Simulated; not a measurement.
# Monolayer Bi2TeSe2: surface electronic structure, part 2 of 2

Wanted: the bands by layer, the work function or ionisation potential, and valence spectra of monolayer Bi2TeSe2.

DFT, PBEsol, plane-wave PAW, default files, scalar-relativistic (the session's first sound run).

So far, gap on the k-mesh (eV): step 2 (relaxation) 1.24.

### Step 3. Bands by layer (continued)

Shapes are the site's partial DOS without matrix elements, which overweights lines from ligand s bands. The intensity by emission energy less the core level's binding energy, zero at the valence-band maximum; read off at these points; values in % of the unpolarised maximum:

```
emission energy less the core level's binding energy (eV)  Se K-beta valence  Se K-beta valence, E along x  Se K-beta valence, E along y  Se K-beta valence, E along z  Se L3-N1
                                                    -24.0              0.597                         0.595                         0.595                         0.599     0.403
                                                    -23.0              0.768                         0.770                         0.770                         0.764     0.694
                                                    -22.0              0.821                         0.824                         0.824                         0.816     0.737
                                                    -21.0              0.777                         0.775                         0.775                         0.779     0.669
                                                    -20.0              0.815                         0.811                         0.811                         0.822     0.807
                                                    -19.0              0.903                         0.898                         0.898                         0.912      1.04
                                                    -18.0               1.03                          1.02                          1.02                          1.04      1.43
                                                    -17.0               1.21                          1.20                          1.20                          1.23      2.09
                                                    -16.0               1.46                          1.44                          1.44                          1.50      3.40
                                                    -15.0               1.86                          1.81                          1.81                          1.96      6.64
                                                    -14.0               2.61                          2.48                          2.48                          2.88      19.7
                                                    -13.0               3.71                          3.57                          3.57                          4.00      67.5
                                                    -12.0               4.48                          4.61                          4.61                          4.21      94.2
                                                    -11.0               5.63                          6.24                          6.24                          4.40      43.7
                                                    -10.0               7.17                          7.98                          7.98                          5.53      30.1
                                                     -9.0               7.60                          8.02                          8.02                          6.75      19.2
                                                     -8.0               8.12                          8.21                          8.21                          7.93      9.68
                                                     -7.0               10.1                          10.3                          10.3                          9.83      4.01
                                                     -6.0               15.4                          15.9                          15.9                          14.4      2.34
                                                     -5.0               27.8                          29.2                          29.2                          24.9      2.48
                                                     -4.0               51.2                          53.8                          53.8                          45.9      3.38
                                                     -3.0               81.2                          81.6                          81.6                          80.5      5.23
                                                     -2.0               99.1                          95.2                          95.2                           107      5.08
                                                     -1.8               99.9                          95.2                          95.2                           109      4.48
                                                     -1.7              100.0                          95.0                          95.0                           110      4.13
                                                     -1.3               98.6                          92.4                          92.4                           111      2.75
                                                     -1.0               95.9                          89.4                          89.4                           109      2.04
                                                      0.0               70.4                          66.8                          66.8                          77.8      1.10
                                                      1.0               34.8                          33.2                          33.2                          38.1     0.581
```

Window up to 6.1 eV. Shell moments, by row:

| element | shell | occupied states an atom | centre of occupied part (eV) | rms width of occupied part (eV) | centre up to the window's top (eV) | rms width up to the window's top (eV) |
| --- | --- | --- | --- | --- | --- | --- |
| Se | 4s | 1.892 | -11.3 | 2.42 | -10.6 | 3.878 |
| Se | 4p | 4.417 | -2.131 | 2.174 | -0.8342 | 2.97 |
| Bi | 6s | 1.963 | -9.395 | 3.423 | -9.214 | 3.701 |
| Bi | 6p | 2.485 | -4.051 | 3.154 | 0.07463 | 4.226 |
| Bi | 5d | 9.998 | -22.49 | 0.6943 | -22.49 | 0.7476 |
| Te | 5s | 1.838 | -9.661 | 2.317 | -8.754 | 3.87 |
| Te | 5p | 4.445 | -2.158 | 2.475 | -0.6181 | 3.48 |

Shapes are the site's partial DOS without matrix elements, which overweights lines from ligand s bands. Emission peaks, by row:

```csv
line,energy (eV),height (%)
Se K-beta valence,-1.714,100
"Se K-beta valence, E along x",-1.914,95.34
"Se K-beta valence, E along y",-1.914,95.34
"Se K-beta valence, E along z",-1.364,111.2
Se L3-N1,-12.21,100
Se L3-N1,-2.564,5.847
```

Table of broadened DOS, unweighted empty DOS by E, zero at the valence-band maximum; read off at these points:

```csv
E (eV),"broadened DOS, unweighted empty DOS (states/eV/cell)"
-0.94,0
-0.74,0
-0.54,0
-0.24,0
-0.04,0
0.16,3.0e-5
0.36,4.6e-4
0.56,0.00425
0.86,0.0563
1.06,0.217
1.26,0.618
1.46,1.24
1.66,1.81
1.96,2.86
2.16,4.13
2.36,5.31
2.46,5.58
2.56,5.55
2.86,3.98
3.06,2.70
3.26,2.09
3.46,2.04
3.66,2.25
3.96,3.03
4.16,3.58
4.36,3.85
4.56,3.80
4.76,3.75
4.96,3.90
5.06,3.86
5.26,3.32
5.46,2.66
```

The spectra weight each projected shell by its atomic cross section (Dirac–Hartree–Slater) and angular factor, for linear light with the analyser at 0° from the polarisation. Broadening, on top of any smearing of the DOS itself: a Gaussian of 0.6 eV and a Lorentzian of 0.2 eV plus 0 times the binding energy (full widths), Fermi edge at 20 K. Each atom is damped by exp[−depth/(λ cos θ)], θ = 0° from the normal, λ from the universal curve. Curves are cut 10 eV under the photon energy, above any shell that the free atom's threshold puts out of reach, or at the lower edge of the window: 10.1 eV at 21.2 eV, 24.5 eV at 100 eV, 24.5 eV at 1486.7 eV and 24.5 eV at 5414.7 eV. Dipole terms alone, which is rough above 3 keV; no background, satellites or final-state effects.

Share of each shell in the spectrum's area (%), by photon energy:

```
shell  21.2 eV  100 eV  1486.7 eV  5414.7 eV
Se 4s      0.0     3.7        5.2        6.4
Se 4p     58.6     1.6        6.8        3.4
Bi 6s      2.0     0.5        2.6        5.0
Bi 6p     20.3     0.6        1.9        3.7
Bi 5d      0.0    92.4       78.4       75.5
Te 5s      0.1     0.9        1.9        2.9
Te 5p     19.1     0.3        3.2        3.1
```

Cross sections used, in Mb an electron:

| shell | 21.2 eV | 100 eV | 1486.7 eV | 5414.7 eV |
| --- | --- | --- | --- | --- |
| Se 4s | - | 0.065 | 0.0011 | 8.1e-5 |
| Se 4p | 2.0 | 0.027 | 6.9e-4 | 2.4e-5 |
| Bi 6s | 0.44 | 0.016 | 5.5e-4 | 6.3e-5 |
| Bi 6p | 1.4 | 0.019 | 3.6e-4 | 3.9e-5 |
| Bi 5d | - | 0.42 | 0.0041 | 2.3e-4 |
| Te 5s | 0.034 | 0.042 | 8.4e-4 | 7.4e-5 |
| Te 5p | 1.4 | 0.020 | 6.2e-4 | 3.9e-5 |

Regions along c: top from 12.5 to 18.7 Å, middle from 9.6 to 12.5 Å.

States with weight above 0.08 nearest the zero at K of the zone, within the window kept, -4.8 to 5.1 eV (levels that the program groups as degenerate share a row):

```
E (eV)  weight, total  weight, top  weight, middle
 -4.46           1.00         0.37            0.26
 -3.82           2.00         0.46            1.07
 -3.41           1.00         0.47            0.05
 -2.51           2.00         0.86            0.28
 -1.27           1.00         0.30            0.40
 -0.46           2.00         0.62            0.75
  2.26           1.00         0.43            0.13
  2.78           2.00         0.78            0.45
  4.55           1.00         0.36            0.29
  4.95           2.00         0.68            0.64
```

States with weight above 0.08 nearest the zero at Γ of the zone, within the window kept, -4.8 to 5.1 eV (levels that the program groups as degenerate share a row):

| E (eV) | weight, total | weight, top | weight, middle |
| --- | --- | --- | --- |
| -1.91 | 1.00 | 0.27 | 0.46 |
| -1.23 | 2.00 | 0.89 | 0.22 |
| -1.18 | 2.00 | 0.96 | 0.07 |
| -0.73 | 1.00 | 0.47 | 0.07 |
| -0.46 | 1.00 | 0.44 | 0.11 |
| -0.12 | 2.00 | 0.25 | 1.50 |
| 1.24 | 1.00 | 0.29 | 0.41 |
| 2.03 | 2.00 | 0.78 | 0.43 |
| 2.82 | 1.00 | 0.26 | 0.48 |
| 3.02 | 2.00 | 0.75 | 0.50 |

States with weight above 0.08 nearest the zero at M of the zone, within the window kept, -4.8 to 5.1 eV (levels that the program groups as degenerate share a row):

| E (eV) | weight, total | weight, top | weight, middle |
| --- | --- | --- | --- |
| -3.23 | 1.00 | 0.27 | 0.45 |
| -2.73 | 1.00 | 0.36 | 0.28 |
| -2.29 | 1.00 | 0.48 | 0.05 |
| -1.82 | 1.00 | 0.42 | 0.16 |
| -1.15 | 1.00 | 0.31 | 0.38 |
| -0.64 | 1.00 | 0.39 | 0.23 |
| -0.56 | 1.00 | 0.21 | 0.59 |
| 1.61 | 1.00 | 0.41 | 0.17 |
| 2.53 | 1.00 | 0.38 | 0.24 |
| 2.64 | 1.00 | 0.40 | 0.21 |

The largest force component on a free atom is 0.080 eV/Å. The relaxation held a dispersion term that this run leaves out, so the two needn't agree; the term doesn't enter the levels.

### Step 4. With spin–orbit coupling

This step: DFT, PBEsol, plane-wave PAW, default files, with spin-orbit coupling.

Spin–orbit coupling splits and shifts levels of heavy atoms, so the bands are solved again with spinors.

File input.yaml:

```yaml
crystal:
  lattice:
    - [4.1316475663, 0.0, 0.0]
    - [-2.0658237831, 3.5781117519, 0.0]
    - [0.0, 0.0, 22.0938882666]
  atoms:
    - { symbol: Se, position: [0.3333333333, 0.6666666667, 0.6648183468] }
    - { symbol: Bi, position: [0.0, 0.0, 0.5951195133] }
    - { symbol: Te, position: [0.6666666667, 0.3333333333, 0.5] }
    - { symbol: Bi, position: [0.3333333333, 0.6666666667, 0.4048804867] }
    - { symbol: Se, position: [0.0, 0.0, 0.3351816532] }
kpoints:
  mp_grid: { grid: [6, 6, 1] }
  band_path:
    path:
      - [0.3333333333333, 0.3333333333333, 0.0]
      - [0.0, 0.0, 0.0]
      - [0.5, 0.0, 0.0]
      - [0.3333333333333, 0.3333333333333, 0.0]
    npoints: 20
scf:
  occupations: { method: fermi_dirac, width: 0.02 }
  n_extra_bands: 20
hamiltonian:
  xc: pbesol
  pseudopotentials: { kind: paw_fr }
output:
  forces: true
  write_potential: true
  volumetric_format: []
  fatbands: true
magnetization:
  noncollinear: true
  spin_orbit: true
```

On the command line:

```bash
$ dft run input.yaml --threads 4 --pin off --max-ram 12288MiB --backend cpu --events-out ev --progress --plain --runs-dir out
```

The job ended after 2.1 min (4 threads of Intel Xeon Platinum 8259CL at 2.50GHz (Skylake/Cascade Lake), shared host; peak memory 3 GiB).

Numbers from this step:

* free energy: -42319.5663 eV
* Fermi energy: 1.099 eV
* gap on the k-mesh: 0.3352 eV
* gap on the path: 0.3352 eV
* least direct gap on the path: 0.3352 eV
* valence top on path: 0 eV
* ionisation potential, upper face: 5.639 eV
* upper vacuum level less the lowest empty level (Kohn–Sham affinity): 5.303 eV
* ionisation potential, lower face: 5.639 eV

The electronic bands at the labelled points (eV, zero at the valence-band maximum; v1 is the highest filled band, c1 the lowest empty one):

```csv
point,v4,v3,v2,v1,c1,c2,c3,c4
K,-0.69,-0.69,-0.60,-0.60,1.81,1.81,2.14,2.14
halfway,-0.41,-0.41,-0.28,-0.28,1.41,1.41,1.88,1.88
Γ,-0.37,-0.37,0.00,0.00,0.34,0.34,1.50,1.50
halfway,-0.52,-0.52,-0.19,-0.19,1.07,1.07,2.06,2.06
M,-0.85,-0.85,-0.62,-0.62,1.10,1.10,2.29,2.29
halfway,-0.76,-0.76,-0.52,-0.52,1.57,1.57,2.12,2.12
K,-0.69,-0.69,-0.60,-0.60,1.81,1.81,2.14,2.14
```

The two runs compared:

| quantity | this run | base run | difference |
| --- | --- | --- | --- |
| ionisation potential, upper face (eV) | 5.6387 | 5.8507 | -0.212 |
| upper vacuum level less the lowest empty level (Kohn–Sham affinity) (eV) | 5.3034 | 4.6477 | 0.656 |
| gap on the path (eV) | 0.3352 | 1.203 | -0.868 |
| gap on the k-mesh (eV) | 0.33524 | 1.2351 | -0.900 |

One result that differs is the gap on the k-mesh, 0.335 eV against 1.24 eV.

### Step 5. Constant-energy maps

This step: DFT, PBEsol, plane-wave PAW, default files, scalar-relativistic.

Analysers record intensity over the zone at fixed energy, so the same weights are taken on a square grid of wave vectors.

File input.yaml:

```yaml
crystal:
  lattice:
    - [4.1316475663, 0.0, 0.0]
    - [-2.0658237831, 3.5781117519, 0.0]
    - [0.0, 0.0, 22.0938882666]
  atoms:
    - { symbol: Se, position: [0.3333333333, 0.6666666667, 0.6648183468] }
    - { symbol: Bi, position: [0.0, 0.0, 0.5951195133] }
    - { symbol: Te, position: [0.6666666667, 0.3333333333, 0.5] }
    - { symbol: Bi, position: [0.3333333333, 0.6666666667, 0.4048804867] }
    - { symbol: Se, position: [0.0, 0.0, 0.3351816532] }
kpoints:
  mp_grid: { grid: [6, 6, 1] }
scf:
  occupations: { method: fermi_dirac, width: 0.02 }
  n_extra_bands: 10
hamiltonian:
  xc: pbesol
  pseudopotentials: { kind: paw }
output:
  forces: true
  write_potential: true
  volumetric_format: []
  eigenstates:
    kpoints:
      - [0.29311, -0.2587397, 0.0]
      - [0.363799, -0.2940842, 0.0]
      - [0.434488, -0.3294287, 0.0]
      - [-0.494823, -0.3647732, 0.0]
      - [-0.424134, -0.4001177, 0.0]
      - [-0.353445, -0.4354622, 0.0]
      # [... 121 more points ...]
      - [-0.070689, 0.0353445, 0.0]
      - [0.0, 0.0, 0.0]
    e_range: [-3.0, 1.5]
    unfold:
      supercell_matrix: [[1, 0, 0], [0, 1, 0], [0, 0, 1]]
      layers:
        axis: 3
        edges: [0.154136, 0.434332, 0.434432, 0.565567, 0.565667, 0.845863]
```

It took 22 s on 4 threads; peak memory 1.4 GiB; 83 s of CPU time.

Numbers from this step:

| Quantity | Value |
| --- | --- |
| free energy | -42235.2710 eV |
| Fermi energy | 1.361 eV |
| gap on the k-mesh | 1.235 eV |
| ionisation potential, upper face | 5.883 eV |
| upper vacuum level less the lowest empty level (Kohn–Sham affinity) | 4.648 eV |
| ionisation potential, lower face | 5.883 eV |

A(k, E = -0.30 eV), top over kx and ky. Zero: valence-band maximum; centre [0, 0, 0]; axes [1, 0, 0], [0, 1, 0].

Ten even steps from '_' (0.21 eV⁻¹) to '@' (1.71 eV⁻¹):
```
----++**====++==--==__==--==++====**++----
++....++--::==++**..__..**++==::--++....++
..++::====::::::==______==::::::====::++..
::....++--::++****..__..****++::--++....::
==**++++==++++--::**..**::--++++==++++**==
==..____::**::::....##....::::**::____..==
::--______==..::==--==--==::..==______--::
::**::____::----..::==::..----::____::**::
++==++****++==--------------==++****++==++
==::====....==----**%%**----==....====::==
::::++==::##..__==@@--@@==__..##::==++::::
==::====....==----**%%**----==....====::==
++==++****++==--------------==++****++==++
::**::____::----..::==::..----::____::**::
::--______==..::==--==--==::..==______--::
==..____::**::::....##....::::**::____..==
==**++++==++++--::**..**::--++++==++++**==
::....++--::++****..__..****++::--++....::
..++::====::::::==______==::::::====::++..
++....++--::==++**..__..**++==::--++....++
----++**====++==--==__==--==++====**++----
```
Columns: kx (Å⁻¹) from -1.07 to 1.07; rows upwards: ky (Å⁻¹) from -1.07 to 1.07.

A(k, E = -0.80 eV), top over kx and ky. Zero: valence-band maximum; centre [0, 0, 0]; axes [1, 0, 0], [0, 1, 0].

Ten even steps from '_' (0.20 eV⁻¹) to '@' (1.50 eV⁻¹):
```
..__....____..::..........::..____....__..
++**--..________....::....________..--**++
==****::________....::....________::****==
##--....______......::......______....--##
____......__::--..______..--::__......____
____........::##**..__..**##::........____
......::......**++**==**++**......::......
..........____**::______::**____..........
..__......____--__________--____......__..
______..::++++____**++**____++++::..______
______--##**==__..++@@++..__==**##--______
______..::++++____**++**____++++::..______
..__......____--__________--____......__..
..........____**::______::**____..........
......::......**++**==**++**......::......
____........::##**..__..**##::........____
____......__::--..______..--::__......____
##--....______......::......______....--##
==****::________....::....________::****==
++**--..________....::....________..--**++
..__....____..::..........::..____....__..
```
Columns: kx (Å⁻¹) from -1.07 to 1.07; rows upwards: ky (Å⁻¹) from -1.07 to 1.07.

In the map at -0.30 eV the intensity peaks 0.11 Å⁻¹ from the map's centre (the map runs past the first zone), and 77 % of the points pass 30 % of that peak; the grid step of 0.11 Å⁻¹ is coarse against sharp contours.

### Step 6. What came out

```
ionisation potential          : 5.85 eV
electron affinity (Kohn–Sham) : 4.65 eV
```

What this shows: The valence top of monolayer Bi2TeSe2 lies 5.85 eV below the vacuum and the lowest empty level 4.65 eV without spin–orbit coupling (5.64 and 5.30 eV with it). The gap on the path is indirect, from a point between K and Γ to Γ; with spin–orbit coupling it is direct at Γ, 0.34 eV. At 21.2 eV the valence spectrum has its highest listed peaks within 9.65 eV at 0.4 eV (Se 4p) and 2.3 eV (Se 4p). At 1486.7 eV the valence spectrum has its highest listed peaks within 13 eV at 0.4 eV (Se 4p), 2.3 eV (Se 4p), 9.6 eV (mixed, Bi 6s leading), 10.8 eV (mixed, Te 5s leading) and 12.2 eV (Se 4s), and the deeper Bi 5d line at 22.5 eV is higher still (without the spin–orbit splitting that a measurement shows). The shell named is the one with most of the intensity, cross sections included, not always the one with most states there. With spin-orbit coupling on, the ionisation potential moves from 5.85 to 5.64 eV. Where the k-mesh misses a band edge that the path finds, ionisation potential and affinity are moved to the path's edges (step: bands). Semilocal functionals put filled localised shells such as Bi 5d too near the top of the filled states. The affinity uses the Kohn–Sham gap, which is too small, so the true affinity is lower and the true ionisation potential usually higher.

[Logs are printed without paths, hosts, clocks, repeated set-up lines and the standing remarks that a program may print on its own settings, such as how far it seeks lower states.]

[Hosts, paths, dates, database ids (printed as entryN), source tags and the programs' standing remarks are cut or masked in the printed files.]

[Maps of the electrostatic potential energy from the program leave out the sawtooth potential of an applied field or a dipole correction, so their vacuum need not be flat; work functions include it.]
